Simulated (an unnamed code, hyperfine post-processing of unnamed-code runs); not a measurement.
# Fermi-contact shifts in Na4CoO3, part 2 of 2

Wanted: contact shifts and dipolar anisotropies of 23Na and 17O in paramagnetic Na4CoO3 at 330 K.

DFT, PBEsol+U, plane-wave PAW, default files, collinear spin, scalar-relativistic.

So far. Step 2 (All moments parallel): Spin density in the ac plane of the conventional cell at fractional y = 0.149, with atoms of Co and Na within 0.2 Å of it. Step 3 (Reversing single moments): In mean-field theory Θ = ΔE (S + 1) / (6 S k_B): Θ = -5 K. Couplings between an ion and its own images are missing, but in this cell they lie beyond the nearest magnetic neighbours. Θ = 0 is used for the shifts.

## Step 4: The ladder of functionals

Spin transfer to the ligands hangs on how far the functional delocalises the open shell, so other levels show how much the fields depend on it.

Contact fields (T) with all moments parallel; times on 4 threads of Arm Neoverse N1, shared host. Each level takes the cutoff that its files ask for.

| level | moment (μB) | time | Na(1) | Na(2) | Na(3) | Na(4) | O(1) | O(2) |
| --- | --- | --- | --- | --- | --- | --- | --- | --- |
| PBEsol +U Co 3.3 eV | 6.00 | 1.8 min | -0.0301 | -0.116 | 0.692 | 1.05 | 1.60 | 2.30 |
| r2SCAN | 6.00 | 3.5 min | -0.444 | -0.497 | 0.191 | 0.622 | 3.05 | 3.16 |
| PBEsol +U Co 3 eV | 6.00 | 1.7 min | -0.0589 | -0.135 | 0.695 | 1.04 | 1.59 | 2.30 |

## Step 5: Scaling to the paramagnet

The shift is δ = B · g μB (S + 1) / (3 k_B (T − Θ)) with g = 2; at 330 K and Θ = 0 K one tesla gives 3392 ppm. The anisotropy is a sum over point dipoles on the Co ions, scaled alike; on atoms bound to Co, spin in their own p shell adds an anisotropy that this leaves out.

| site | nucleus | δ_iso (ppm) | reduced anisotropy (ppm) | asymmetry |
| --- | --- | --- | --- | --- |
| Na(1) | 23Na | -102 | -561 | 0.68 |
| Na(2) | 23Na | -393 | -517 | 0.85 |
| Na(3) | 23Na | 2350 | 892 | 0.60 |
| Na(4) | 23Na | 3560 | 400 | 0.26 |
| O(1) | 17O | 5420 | 3060 | 0.05 |
| O(2) | 17O | 7820 | 2910 | 0.04 |
| O(3) | 17O | 9230 | 2580 | 0.04 |

The reduced anisotropy is δ_zz − δ_iso, with zz the principal value farthest from δ_iso. The Weiss constant adds its own doubt: exchange couplings from semilocal functionals with a U can miss even their sign, and a Θ lower by 100 K would lower every shift by 23 %.

23Na MAS at 11.7 T (131.8 MHz), 20 kHz, 330 K; contact and dipolar shift alone, no orbital or quadrupolar part; the isotropic lines and the strongest sidebands, 30 of 37 lines. NMR lines, with heights relative to the strongest:

| position (ppm) | label | intensity |
| --- | --- | --- |
| -848.2 | Na(2) -3 | 15 |
| -696.5 | Na(2) -2 | 34 |
| -557.3 | Na(1) -3 | 18 |
| -544.8 | Na(2) -1 | 54 |
| -405.6 | Na(1) -2 | 36 |
| -393.1 | Na(2) centre | 51 |
| -253.9 | Na(1) -1 | 42 |
| -241.4 | Na(2) +1 | 70 |
| -102.2 | Na(1) centre | 47 |
| -89.7 | Na(2) +2 | 33 |
| 49.5 | Na(1) +1 | 75 |
| 62.0 | Na(2) +3 | 13 |
| 201.2 | Na(1) +2 | 35 |
| 352.9 | Na(1) +3 | 13 |
| 1740.8 | Na(3) -4 | 16 |
| 1892.5 | Na(3) -3 | 30 |
| 2044.2 | Na(3) -2 | 45 |
| 2195.9 | Na(3) -1 | 38 |
| 2347.6 | Na(3) centre | 37 |
| 2499.3 | Na(3) +1 | 24 |
| 2650.9 | Na(3) +2 | 16 |
| 2802.6 | Na(3) +3 | 27 |
| 2954.3 | Na(3) +4 | 20 |
| 3106.0 | Na(3) +5 | 12 |
| 3258.9 | Na(4) -2 | 13 |
| 3410.6 | Na(4) -1 | 87 |
| 3562.3 | Na(4) centre | 100 |
| 3714.0 | Na(4) +1 | 39 |
| 3865.7 | Na(4) +2 | 29 |
| 4017.4 | Na(4) +3 | 5.8 |

## Step 6: A run that failed

One trial run was spoilt on purpose (spin-orbit coupling on scalar files).

The input, input.yaml:

```yaml
crystal:
  lattice:
    - [5.4965, -2.8745, 0.0]
    - [5.4965, 2.8745, 0.0]
    - [-3.3015829917, 0.0, 7.4294313207]
  atoms:
    - { symbol: Co, position: [0.6654998082, 0.3665290728, 0.7871397269], spin: 3.0 }
    - { symbol: Co, position: [0.3665290728, 0.6654998082, 0.2871397269], spin: 3.0 }
    - { symbol: Na, position: [0.1354388903, 0.5537805276, 0.887734137] }
    - { symbol: Na, position: [0.5537805276, 0.1354388903, 0.387734137] }
    - { symbol: Na, position: [0.7573127492, 0.0953936069, 0.0745420196] }
    - { symbol: Na, position: [0.0953936069, 0.7573127492, 0.5745420196] }
    - { symbol: Na, position: [0.9008148812, 0.5876591316, 0.1660273775] }
    - { symbol: Na, position: [0.5876591316, 0.9008148812, 0.6660273775] }
    - { symbol: Na, position: [0.3064255987, 0.9894367497, 0.9824576538] }
    - { symbol: Na, position: [0.9894367497, 0.3064255987, 0.4824576538] }
    - { symbol: O, position: [0.688265186, 0.6682305154, 0.8724233701] }
    - { symbol: O, position: [0.6682305154, 0.688265186, 0.3724233701] }
    - { symbol: O, position: [0.9164925268, 0.0191265521, 0.8303906981] }
    - { symbol: O, position: [0.0191265521, 0.9164925268, 0.3303906981] }
    - { symbol: O, position: [0.3543731397, 0.3446210639, 0.6460850169] }
    - { symbol: O, position: [0.3446210639, 0.3543731397, 0.1460850169] }
magnetization:
  spin_polarized: true
  spin_orbit: true
kpoints:
  mp_grid: { grid: [5, 5, 3] }
scf:
  lower_state_search: "off"
  occupations: { method: fermi_dirac, width: 0.02 }
  max_iter: 60
hamiltonian:
  xc: pbesol
  hubbard: [{ species: Co, l: d, u_eff: 3.3 }]
  pseudopotentials: { kind: nc }
output:
  efg:
    contact_densities: true
    quadrupole_moments_barn: { Co: 0.42, Na: 0.104, O: -0.02558 }
  forces: true
```

The run is started by

```bash
$ dft run input.yaml --threads 4 --pin off --max-ram 8192MiB --backend cpu --events-out ev --progress --plain --runs-dir out
```

Log:

```text
Error: 3 input errors — fix all and re-run
  1. inconsistent input (magnetization.spin_orbit, magnetization.noncollinear): true requires noncollinear: true — spin–orbit coupling acts on 2-spinor wavefunctions; set both flags
  2. inconsistent input (magnetization.spin_orbit, hamiltonian.pseudopotentials.kind): true requires a fully-relativistic hamiltonian.pseudopotentials.kind (nc_fr or paw_fr), or kind: all_electron without datasets and paw, which then solves Dirac's equation on LAPW. paw_fr resolves this project's PAW files (source: dft) by j as it reads them
```

It took 0.03 s on 4 threads of Arm Neoverse N1, shared host; peak memory 0.032 GiB.

The program refused it. It gives no fields.

## Step 7: Summary of results

* spin of Co: 1.50
* Weiss constant, mean field (rough, not used): -5 K
* 23Na contact shift at 330 K, Θ = 0 K: -102, -393, 2350, 3560 ppm
* 17O contact shift at 330 K, Θ = 0 K: 5420, 7820, 9230 ppm

What this shows: At 330 K the Co moments shift 23Na on Na(1) by -102 ppm, 23Na on Na(2) by -393 ppm, 23Na on Na(3) by 2350 ppm, 23Na on Na(4) by 3560 ppm, 17O on O(1) by 5420 ppm and 17O on O(2) by 7820 ppm, scaled with a pure Curie law. No measured Weiss constant is at hand, and the one from single flips is too rough to scale with, so the shifts are given for a pure Curie law; each 30 K of Θ would move them by about 9 %. Over the levels shown that keep the moment, the field at Na(1) runs from -0.444 T (r2SCAN) to -0.0301 T (PBEsol +U Co 3.3 eV). 1 further run of this session (trial settings, or flips that did not finish) is not shown. The shift of Na(1) and Na(2) is negative: the spin density at the nucleus is opposite to the Co moments, the mark of spin polarisation outweighing delocalisation. All this holds only well above the ordering temperature and the strongest exchange, neither of which is computed. The orbital (chemical) shift and the pseudocontact shift from g anisotropy are not included. The moment is taken as spin only; Co in this state can carry an orbital part, which raises the real effective moment. For anions bound to the magnetic ion the point-dipole anisotropy lacks the spin in their own p orbitals, and their lines are broad and relax fast. On O(1), O(2) and O(3) total and valence fields differ by over a quarter of the total (by up to 1.5 times the total); that core part hangs on the functional and on the program's treatment of the cores, and where it exceeds the total neither size nor sign of the shift is settled. The dipole sum is for a spherical crystallite; bulk susceptibility, which broadens real lines, and quadrupolar couplings are left out.

[Logs are printed without paths, hosts, clocks, repeated set-up lines and the standing remarks that a program may print on its own settings, such as how far it seeks lower states.]

[Hosts, paths, dates, database ids (printed as entryN), source tags and the programs' standing remarks are cut or masked in the printed files.]
